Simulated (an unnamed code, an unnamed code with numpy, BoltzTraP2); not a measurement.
# HgI (Moschelite): Seebeck coefficient, 600 K against p-type doping, fitted and tested on a withheld row

The database entry behind the starting cell is an old determination (1927), so it need not match the best structure at ambient conditions.

System: HgI (Moschelite), 2 Hg and 2 I in the cell, space group I4/mmm. Cell as run: a = 6.679, b = 6.679, c = 6.679 Å, angles 139.2, 139.2, 59.0°, 4 atoms. From the study “HgI (Moschelite): band edges, effective masses and transport”.

Method: DFT PBEsol+D3(BJ), scalar-relativistic, plane waves, PAW (unnamed code). Settings shared by all rows: cutoff 420 eV. At 300 K and 1e18 cm⁻³ the electrons give a Lorenz number of 2.35e-8 V²/K², against 1.86e-8 for one parabolic band: non-parabolic or further bands raise it, and so does an edge that the interpolation resolves poorly, so the value is rough. Semilocal functionals usually give gaps that are too small, and light masses that are too light along with them. Spin–orbit coupling is left out, which can shift and split bands of the heavier elements.

Boltzmann transport in rigid bands with a constant relaxation time, without phonon drag. Mean of the diagonal.

Results; the value marked ? is withheld:

```
p-type doping (cm⁻³)  Seebeck coefficient, 600 K (μV/K)
            1.000e17                              302.2
            1.000e18                              613.2
            3.000e18                              541.3
            1.000e19                                  ?
            3.000e19                              347.5
            1.000e20                              248.1
            3.000e20                              164.1
            1.000e21                               91.6
```

Q: Choose a law, fit it, and give the withheld Seebeck coefficient, 600 K (p-type doping = 1.000e19 cm⁻³).

**Law.** For a non-degenerate semiconductor the Seebeck coefficient moves by (k/e) ln 10 = 198 μV/K for each decade of carriers, a straight line in log10 n. Only rows with |S| over 200 μV/K (a picked bound, near the onset of degeneracy) and past any maximum of |S| are used. In symbols, S = c0 + c1 log10 n, with Seebeck coefficient, 600 K in μV/K.

**Fit.** Least squares on 3 rows: the means are 19.318 for log10 n and 378.967 for the value; the sums about the means are Sxx = 1.19769 and Sxy = -230.777. So c1 = Sxy/Sxx = -192.685 and c0 = 378.967 − c1 × 19.318 = 4101.26.

```
p-type doping (cm⁻³)  log10 n  computed     fit  computed − fit
            3.000e18   18.477     541.3  541.02            0.28
            3.000e19   19.477     347.5  348.33           -0.83
            1.000e20       20     248.1  247.56            0.54
```

The slope is -193 μV/K a decade, 97 % of the non-degenerate 198.

**Prediction.** At p-type doping = 1.000e19 cm⁻³, log10 n = 19, so the law predicts 440.25 μV/K. The computed value is 440.7 μV/K, 0.45 above the prediction (0.1 % of it). The row lies between fitted rows, so this is an interpolation.

Measured cost of this study's runs, whether or not they are used above (unnamed code, PBEsol+D3(BJ), HgI, 4 atoms, cutoff 420 eV), all on 2 threads of Intel Xeon Platinum 8375C at 2.90GHz (Ice Lake), shared host:

| run | k-mesh | dense mesh | runs | wall time |
| --- | --- | --- | --- | --- |
| SCF | 6×6×6 | – | 1 | 4.3 s |
| cell relaxation | 6×6×6 | – | 1 | 29 s |
| cell relaxation | 8×8×8 | – | 2 | 33 to 42 s each |
| SCF, dense-mesh levels and bands, from a saved state | 8×8×8 | 16×16×16 | 1 | 38 s |
| SCF and states at listed k-points, from a saved state | 8×8×8 | – | 3 | 9.7 to 26 s each |

[Launcher and loader lines and one remark on files are left out of these logs.]

[Logs are printed without paths, hosts, clocks, repeated set-up lines and the standing remarks that a program may print on its own settings, such as how far it seeks lower states.]

[Hosts, paths, dates, database ids (printed as entryN), source tags and the programs' standing remarks are cut or masked in the printed files.]
